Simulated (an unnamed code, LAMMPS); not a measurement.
**Relaxing amorphous 31Ga2O3-69TiO2 (mol %) (116 atoms)**

Wanted: the relaxed structure of amorphous 31Ga2O3-69TiO2 (mol %) (116 atoms) and its electronic structure.

Program: the unnamed code. Level of theory: Kohn-Sham DFT, PBE, PAW (set soft_2), plane waves. Results are calculated unless marked as measured.

### Step 1. The starting structure

The cell holds 116 atoms: 20 Ga, 22 Ti and 74 O. Its edges and angles: a = 11.021 Å, b = 11.021 Å, c = 11.021 Å, α = 90.0°, β = 90.0°, γ = 90.0°. 116 atoms (20 Fe, 22 Ti, 74 O) placed at random at 3.92 g/cm³, melted at 5000 K for 10 ps at fixed volume with the Morse and Coulomb pair potential with partial charges (Pedone, Malavasi, Menziani, Cormack and Segre, J. Phys. Chem. B 110, 11780 (2006)). Quenched from 5000 K to 300 K at 20 K/ps and fixed volume, held 10 ps at zero pressure, then minimised at fixed cell. Then Fe was replaced by Ga and the cell scaled by 1.006 (the potential has no terms for the new elements, so the cell is a start for a DFT relaxation).

What the set-up can't give: The quench rate of 20 K/ps far exceeds what a furnace or splat quench reaches, so expect more defects and frozen-in strain than in a real sample. The network of bonds at the start is that of the classical potential that made the cell. Only the Γ point is sampled, in a cell whose shortest periodic width is 11 Å.

### Step 2. How the cell was made

A classical potential makes the cell.

This step: classical MD, Morse and Coulomb pair potential with partial charges (Pedone, Malavasi, Menziani, Cormack and Segre, J. Phys. Chem. B 110, 11780 (2006)) (LAMMPS 22 Jul 2025 - Update 4).

File in.lmp:

```
# melt-quench of Fe20Ti22O74
units metal
atom_style charge
boundary p p p
region box block 0 11.2390 0 11.2390 0 11.2390
create_box 3 box
mass 1 55.8450   # Fe
mass 2 47.8670   # Ti
mass 3 15.9990   # O
create_atoms 1 random 20 696385 NULL overlap 1.5 maxtry 2000
create_atoms 2 random 22 696392 NULL overlap 1.5 maxtry 2000
create_atoms 3 random 74 696399 NULL overlap 1.5 maxtry 2000
pair_style hybrid/overlay pedone 5.5 coul/long 8.0
pair_coeff * * coul/long
pair_coeff 1 3 pedone 0.418981 1.620376 2.382183 2   # Fe-O
pair_coeff 2 3 pedone 0.024235 2.254703 2.708943 1   # Ti-O
pair_coeff 3 3 pedone 0.042395 1.379316 3.618701 22   # O-O
set type 1 charge 1.8
set type 2 charge 2.4
set type 3 charge -1.2
kspace_style pppm 1.0e-4
neigh_modify delay 0 every 1 check yes
thermo_style custom step time temp pe press density
thermo_modify norm yes
timestep 0.002
thermo 100
min_style cg
minimize 1e-4 1e-4 200 2000
reset_timestep 0
velocity all create 5000 696386 mom yes dist gaussian
fix lim all nve/limit 0.05
fix lan all langevin 5000 5000 0.2 696387 zero yes
thermo 500
run 1000 post no
# [... 10 lines left out ...]
thermo 1666
fix md all npt temp 300 300 0.2 iso 0 0 2
run 5000 post no
unfix md
thermo 100
min_style cg
minimize 0 1e-3 2000 20000
write_dump all custom glass.dump id type xs ys zs modify sort id
```

Started as:

```
$ lmp -in in.lmp -log none -nocite
```

Numbers of over 12 decimals in the logs are rounded to 6 here.

Output:

```text
LAMMPS (22 Jul 2025 - Update 4)
Created orthogonal box = (0 0 0) to (11.239 11.239 11.239)
Created 20 atoms
Created 22 atoms
Created 74 atoms
PPPM initialization ...
  G vector (1/distance) = 0.37949068
  grid = 12 12 12
  estimated relative force accuracy = 7.2678199e-05
   Step          Time           Temp          PotEng         Press         Density
         0   0              0             -0.68651566     889263.54      3.9229806
        69   0.138          0             -14.42752      -47063.66       3.9229806
Minimization stats:
  Stopping criterion = energy tolerance
  Energy initial, next-to-last, final =
    -0.686515656365319  -14.4260792362214  -14.4275200327433
  Force two-norm initial, final = 370.69152 2.2304744
  Iterations, force evaluations = 69 81
   Step          Time           Temp          PotEng         Press         Density
         0   0              5000          -14.42752       8856.5209      3.9229806
       500   1              2109.8996     -14.117239      12170.382      3.9229806
      1000   2              2219.0592     -14.124549      9295.3802      3.9229806
   Step          Time           Temp          PotEng         Press         Density
[... 2 lines left out ...]
      2499   4.998          4358.79       -13.67582       118587.22      3.9229806
      3332   6.664          5184.3114     -13.734588      145948.3       3.9229806
      4165   8.33           4949.4353     -13.665524      78290.726      3.9229806
      4998   9.996          5371.7992     -13.627777      99790.229      3.9229806
      5831   11.662         5133.6343     -13.715737      121274.56      3.9229806
[... 1 line left out ...]
   Step          Time           Temp          PotEng         Press         Density
[... 12 lines left out ...]
   Step          Time           Temp          PotEng         Press         Density
[... 3 lines left out ...]
    128282   256.564        281.62666     -14.528963      858.3257       4.2092731
    128500   257            301.49376     -14.536994     -3719.8966      4.2363153
   Step          Time           Temp          PotEng         Press         Density
    128500   257            301.49376     -14.536991     -3716.5143      4.2363153
    128511   257.022        301.49376     -14.572219     -1511.9836      4.2363153
Minimization stats:
  Stopping criterion = linesearch alpha is zero
  Energy initial, next-to-last, final =
     -14.5369906631042  -14.5722191877203  -14.5722191877203
  Force two-norm initial, final = 12.027673 0.66985658
  Iterations, force evaluations = 11 57
```

### Step 3. Single point at the start

A single point comes first, to see the forces before anything moves.

File input.yaml:

```yaml
crystal:
  lattice:
    - [11.02051, 0.0, 0.0]
    - [0.0, 11.02051, 0.0]
    - [0.0, 0.0, 11.02051]
  atoms:
    - { symbol: Ga, position: [0.72957, 0.78158, 0.47727] }
    - { symbol: Ga, position: [0.59774, 0.32151, 0.22836] }
    - { symbol: Ga, position: [0.35816, 0.22845, 0.08748] }
    - { symbol: Ga, position: [0.06545, 0.79014, 0.54044] }
    - { symbol: Ga, position: [0.6185, 0.59228, 0.32533] }
    - { symbol: Ga, position: [0.11368, 0.05828, 0.06439] }
    - { symbol: Ga, position: [0.05658, 0.09804, 0.41401] }
    - { symbol: Ga, position: [0.63359, 0.87886, 0.99542] }
    - { symbol: Ga, position: [0.58675, 0.31458, 0.48504] }
    - { symbol: Ga, position: [0.84297, 0.42493, 0.47762] }
    - { symbol: Ga, position: [0.5606, 0.82039, 0.72186] }
    - { symbol: Ga, position: [0.02608, 0.51958, 0.68192] }
    - { symbol: Ga, position: [0.6856, 0.60731, 0.95625] }
    - { symbol: Ga, position: [0.33866, 0.91302, 0.90292] }
    - { symbol: Ga, position: [0.31448, 0.39024, 0.60485] }
    - { symbol: Ga, position: [0.37081, 0.94939, 0.17492] }
    - { symbol: Ga, position: [0.47766, 0.09067, 0.64454] }
    - { symbol: Ga, position: [0.11854, 0.30243, 0.24764] }
    - { symbol: Ga, position: [0.01656, 0.29168, 0.98486] }
    - { symbol: Ga, position: [0.22704, 0.9876, 0.5931] }
    - { symbol: Ti, position: [0.35685, 0.17543, 0.37148] }
    - { symbol: Ti, position: [0.0579, 0.54923, 0.37086] }
    - { symbol: Ti, position: [0.76241, 0.05958, 0.55409] }
    - { symbol: Ti, position: [0.82838, 0.76697, 0.73406] }
    - { symbol: Ti, position: [0.60645, 0.56334, 0.6326] }
    - { symbol: Ti, position: [0.84054, 0.77557, 0.19886] }
    - { symbol: Ti, position: [0.35861, 0.47253, 0.3382] }
    - { symbol: Ti, position: [0.1057, 0.81562, 0.82701] }
    - { symbol: Ti, position: [0.87599, 0.03245, 0.85223] }
    - { symbol: Ti, position: [0.13231, 0.60034, 0.03994] }
    - { symbol: Ti, position: [0.86139, 0.22144, 0.28782] }
    - { symbol: Ti, position: [0.30562, 0.66518, 0.65501] }
    - { symbol: Ti, position: [0.05598, 0.23337, 0.69911] }
    - { symbol: Ti, position: [0.43327, 0.66489, 0.08611] }
    - { symbol: Ti, position: [0.64487, 0.00314, 0.24489] }
    - { symbol: Ti, position: [0.43351, 0.85252, 0.44229] }
    - { symbol: Ti, position: [0.62312, 0.16008, 0.94736] }
    - { symbol: Ti, position: [0.79846, 0.39674, 0.80588] }
    - { symbol: Ti, position: [0.38004, 0.47574, 0.89653] }
    - { symbol: Ti, position: [0.85306, 0.4872, 0.12403] }
    - { symbol: Ti, position: [0.14223, 0.83061, 0.2816] }
    - { symbol: Ti, position: [0.32698, 0.17219, 0.83048] }
    - { symbol: O, position: [0.13464, 0.65596, 0.65212] }
    - { symbol: O, position: [0.70472, 0.53973, 0.49569] }
    - { symbol: O, position: [0.5107, 0.13758, 0.82942] }
    - { symbol: O, position: [0.97464, 0.52964, 0.5087] }
    - { symbol: O, position: [0.36302, 0.2387, 0.6786] }
    - { symbol: O, position: [0.72813, 0.02688, 0.92874] }
    - { symbol: O, position: [0.7115, 0.75981, 0.86763] }
    - { symbol: O, position: [0.72761, 0.14201, 0.23022] }
    - { symbol: O, position: [0.6884, 0.72413, 0.64104] }
    - { symbol: O, position: [0.88211, 0.12691, 0.46207] }
    - { symbol: O, position: [0.36513, 0.1148, 0.21805] }
    - { symbol: O, position: [0.32408, 0.01913, 0.74264] }
    - { symbol: O, position: [0.31121, 0.50481, 0.75366] }
    - { symbol: O, position: [0.54884, 0.00569, 0.09262] }
    - { symbol: O, position: [0.88424, 0.32069, 0.14505] }
    - { symbol: O, position: [0.42191, 0.60064, 0.23483] }
    - { symbol: O, position: [0.34905, 0.32674, 0.44547] }
    - { symbol: O, position: [0.18322, 0.46536, 0.3089] }
    - { symbol: O, position: [0.35866, 0.31921, 0.92452] }
    - { symbol: O, position: [0.50778, 0.88128, 0.86625] }
    - { symbol: O, position: [0.74385, 0.32264, 0.37769] }
    - { symbol: O, position: [0.54362, 0.72312, 0.43786] }
    - { symbol: O, position: [0.99156, 0.12756, 0.24215] }
    - { symbol: O, position: [0.72996, 0.25998, 0.86988] }
    - { symbol: O, position: [0.12548, 0.37497, 0.63582] }
    - { symbol: O, position: [0.31324, 0.83504, 0.32113] }
    - { symbol: O, position: [0.32665, 0.08322, 0.97926] }
    - { symbol: O, position: [0.75362, 0.71162, 0.32122] }
    - { symbol: O, position: [0.35966, 0.05733, 0.48865] }
    - { symbol: O, position: [0.47592, 0.66246, 0.68715] }
    - { symbol: O, position: [0.18377, 0.95842, 0.17886] }
    - { symbol: O, position: [0.82578, 0.36984, 0.63985] }
    - { symbol: O, position: [0.10674, 0.89129, 0.67974] }
    - { symbol: O, position: [0.52292, 0.92273, 0.59066] }
    - { symbol: O, position: [0.05231, 0.46091, 0.0554] }
    - { symbol: O, position: [0.08107, 0.67744, 0.91072] }
    [... 32 atom lines left out ...]
    - { symbol: O, position: [0.3147, 0.81032, 0.56051] }
    - { symbol: O, position: [0.69001, 0.48348, 0.18466] }
    - { symbol: O, position: [0.93483, 0.54087, 0.26312] }
    - { symbol: O, position: [0.52668, 0.20353, 0.35817] }
    - { symbol: O, position: [0.12004, 0.13281, 0.58354] }
    - { symbol: O, position: [0.51542, 0.93323, 0.31427] }
kpoints:
  mp_grid: { grid: [1, 1, 1] }
hamiltonian:
  xc: pbe
scf:
  occupations: { method: fixed }
output:
  forces: true
```

Started as:

```
$ dft run input.yaml --threads 4 --pin off --max-ram 8192MiB --backend cpu --events-out ev --progress --plain --runs-dir out
```

Output:

```text
Engine: dft, x86_64-unknown-linux-gnu
Pseudopotentials: kind: paw
Pseudopotential: Ga, paw, valence charge 13, recommended cutoff 420 eV (normal), Ga.paw
Pseudopotential: Ti, paw, valence charge 12, recommended cutoff 420 eV (normal), Ti.paw
Pseudopotential: O, paw, valence charge 6, recommended cutoff 420 eV (normal), O.paw
[... 5 lines on functional and potentials left out ...]
Crystal: 116 atoms, lattice volume = 1338.459 Å³
Basis set: ecut = 420 eV, 26145 PW (Γ), exchange–correlation on 150×150×150 points (8 copies of the dense FFT grid, shifted against one another)
Bands: 600, of which v1, the nominal top of the filled ones, is band 484 counted from 1 (483 counted from 0)
Symmetry: 1 space group operations
Space group: P1 (ITA 1), of the structure as read, at distance tolerance 1.1e-4 Å
k-points: 1
[... 7 lines on functional and potentials left out ...]
Initial density: superposition of atomic densities (neutral atoms: chi_scale 0, normalization atom), corrected by the library's trained network
Initial wavefunctions: pseudopotential atomic-orbital guess
Functional: x = pbe(κ = 0.804, μ = 0.219515), c = pbe(β = 0.066725)
SCF iter   1: F=—  HF=-172730.015986 eV  |F-HF|=—  |Δ(HF+E_count)|=         —  Δρ=4.58e-3  dr2=3.18e-1  ethr=1.77e-3  ⟨swp⟩=3.0  Hψ=1859  notcnv=0  defer=108
preconditioner: auto → Resta (q_TF=auto, 2.585 Å⁻¹)  ε∞=6.2  [insulator: Δε(μ)=2.382 eV  Ē_g=12.506 eV  n_scr=388 (ndim 8)  ℏωp=28.6 eV  f_vac=0.074  ε∞_Penn≈6.2]
SCF iter   2: F=—  HF=-172729.981690 eV  |F-HF|=—  |Δ(HF+E_count)|=   3.43e-2  Δρ=2.42e-3  dr2=6.47e-2  ethr=3.29e-5  ⟨swp⟩=2.0  Hψ=837  notcnv=0  defer=113
SCF iter   3: F=—  HF=-172729.979767 eV  |F-HF|=—  |Δ(HF+E_count)|=   1.92e-3  Δρ=1.20e-3  dr2=2.52e-2  ethr=6.69e-6  ⟨swp⟩=3.0  Hψ=831  notcnv=0  defer=114
SCF iter   4: F=—  HF=-172729.978856 eV  |F-HF|=—  |Δ(HF+E_count)|=   9.11e-4  Δρ=4.46e-4  dr2=3.92e-3  ethr=2.60e-6  ⟨swp⟩=3.0  Hψ=900  notcnv=0  defer=114
SCF iter   5: F=—  HF=-172729.978661 eV  |F-HF|=—  |Δ(HF+E_count)|=   1.95e-4  Δρ=2.35e-4  dr2=8.23e-4  ethr=4.05e-7  ⟨swp⟩=2.0  Hψ=959  notcnv=0  defer=114
SCF iter   6: F=—  HF=-172729.978706 eV  |F-HF|=—  |Δ(HF+E_count)|=   4.47e-5  Δρ=1.18e-4  dr2=2.15e-4  ethr=8.50e-8  ⟨swp⟩=2.0  Hψ=939  notcnv=0  defer=114
SCF iter   7: F=—  HF=-172729.978754 eV  |F-HF|=—  |Δ(HF+E_count)|=   4.80e-5  Δρ=5.26e-5  dr2=4.60e-5  ethr=2.22e-8  ⟨swp⟩=2.0  Hψ=897  notcnv=0  defer=110
SCF iter   8: F=—  HF=-172729.976324 eV  |F-HF|=—  |Δ(HF+E_count)|=   2.43e-3  Δρ=2.68e-5  dr2=1.25e-5  ethr=4.76e-9  ⟨swp⟩=2.0  Hψ=1080  notcnv=0  defer=110
SCF iter   9: F=—  HF=-172729.976330 eV  |F-HF|=—  |Δ(HF+E_count)|=   6.32e-6  Δρ=1.20e-5  dr2=2.70e-6  ethr=1.29e-9  ⟨swp⟩=2.0  Hψ=942  notcnv=0  defer=110
SCF iter  10: F=—  HF=-172729.976331 eV  |F-HF|=—  |Δ(HF+E_count)|=   1.27e-6  Δρ=8.06e-6  dr2=1.09e-6  ethr=2.79e-10  ⟨swp⟩=2.0  Hψ=927  notcnv=0  defer=110
SCF iter  11: F=—  HF=-172729.976331 eV  |F-HF|=—  |Δ(HF+E_count)|=   1.37e-7  Δρ=3.03e-6  dr2=1.54e-7  ethr=1.13e-10  ⟨swp⟩=2.0  Hψ=927  notcnv=0  defer=110
SCF iter  12: F=-172729.976332 eV  HF=-172729.976332 eV  |F-HF|=1.58e-8  |Δ(HF+E_count)|=   1.06e-7  Δρ=2.12e-6  dr2=7.18e-8  ethr=1.03e-11  ⟨swp⟩=4.0  Hψ=1721  notcnv=0
SCF 1 converged in 12 iterations: F = -172729.976332 eV  dr2 = 7.18e-8
  greatest PAW one-centre occupation: 0.999 electrons in one spin orbital (limit 2), on the Ti atom at site 41 (counted from 0), in its partial waves of l = 0
SCF converged after 12 iterations
Free energy (F): -172729.976332 eV
Harris-Foulkes:  -172729.976332 eV  (|F-HF|=1.58e-8)
Internal energy: -172729.976332 eV  (E = F + TS)
E sigma→0 (E₀):  -172729.976332 eV
Fermi energy:    7.468092 eV
--- Per-component energies (eV) ---
  E_band       = -6036.798169
  E_kinetic    = 21284.893491
  E_local      = -89959.715920  (includes V_loc(G=0)·N_el)
  E_nonlocal   = 12283.910194
  E_hartree    = 38014.858423
  E_xc         = -8954.650664
  E_vxc        = -10777.318882  (∫ρ·V_xc dr)
  E_paw        = -74677.858817  (= ΣΔE_a)
  E_vpaw       = -14898.452965  (= ΣTr[D̂ρ^β])
  E_aug_tail   = 0.180930  (compensation charges beyond the density's cutoff)
  E_ewald      = -70721.593970
  E_smearing   = -0.000000  (= −TS)
  E_closure    = -0.000000  (closes the sum)
  Σ components = -172729.976332   (vs F -172729.976332, Δ=0.00e0)
--- Forces (eV/Å), atoms counted from 1 ---
  atom   1  Ga     0.49024583     0.90417261     0.09765422
  atom   2  Ga    -0.25957697     0.24951027     0.08652790
  atom   3  Ga     0.58426787     0.66797811     0.21332039
  atom   4  Ga    -1.03000481     0.21674053     0.70195881
  atom   5  Ga     0.38960655    -0.31695482     0.48892053
  atom   6  Ga    -0.43505761    -0.14910441    -0.36465106
  atom   7  Ga    -0.88674625     0.12517191     0.19840446
  atom   8  Ga    -0.55950321    -0.10514670    -0.09479968
  atom   9  Ga     0.19679086    -0.30006904    -0.21469566
  atom  10  Ga    -0.25823929    -0.16827319     0.35679966
  atom  11  Ga    -0.16262665    -0.28380955    -0.52820283
  atom  12  Ga     0.24991236     0.12232789    -0.76130306
  atom  13  Ga    -0.10436678     0.35182824    -0.15140604
  atom  14  Ga    -0.02719246    -0.98987856    -0.96457705
[...]
atom 115  O      0.39417375    -0.62919405    -0.63853846
  atom 116  O     -1.18696619     0.22930427    -0.11967455
  max |Σ_I F_I| component: 9.97e-5 eV/Å
```

Wall time 8.4 s (4 threads of AMD EPYC 9R45, shared host); peak memory 2.2 GiB.

Reading the cycles: dr2 is the Hartree energy of the density residual (eV), the measure of convergence; HF is the Harris–Foulkes estimate of the energy, which meets the free energy F at convergence.

Numbers from this run:

| Property | Result |
| --- | --- |
| free energy | -172729.9763 eV |
| free energy per atom | -1489.0515 eV/atom |
| SCF cycles | 12 |
| r.m.s. force component | 0.7138 eV/Å |
| longest force | 2.229 eV/Å |
| Fermi energy | 7.468 eV |

The r.m.s. force component of 0.71 eV/Å sets the starting point.

Neighbours are counted within 2.64 Å (O-Ti), 2.50 Å (O-Ga).

Length of the force by element and coordination:

| element | coordination | atoms | mean length of the force (eV/Å) | spread | least | most |
| --- | --- | --- | --- | --- | --- | --- |
| Ga | all | 20 | 0.779 | 0.339 | 0.370 | 1.57 |
| Ga | 5 | 10 | 0.874 | 0.348 | 0.418 | 1.57 |
| Ga | 6 | 10 | 0.685 | 0.301 | 0.370 | 1.38 |
| O | all | 74 | 1.19 | 0.52 | 0.185 | 2.23 |
| O | 2 | 10 | 0.742 | 0.389 | 0.185 | 1.34 |
| O | 3 | 51 | 1.31 | 0.506 | 0.300 | 2.23 |
| O | 4 | 13 | 1.05 | 0.434 | 0.352 | 1.79 |
| Ti | all | 22 | 1.26 | 0.413 | 0.577 | 2.05 |
| Ti | 4 | 4 | 1.02 | 0.336 | 0.577 | 1.46 |
| Ti | 5 | 9 | 1.30 | 0.478 | 0.650 | 2.05 |
| Ti | 6 | 9 | 1.32 | 0.325 | 0.793 | 1.94 |

(Continued in part 2 of 3.)

[Logs are printed without paths, hosts, clocks, repeated set-up lines and the standing remarks that a program may print on its own settings, such as how far it seeks lower states.]

[Hosts, paths, dates, database ids (printed as entryN), source tags and the programs' standing remarks are cut or masked in the printed files.]
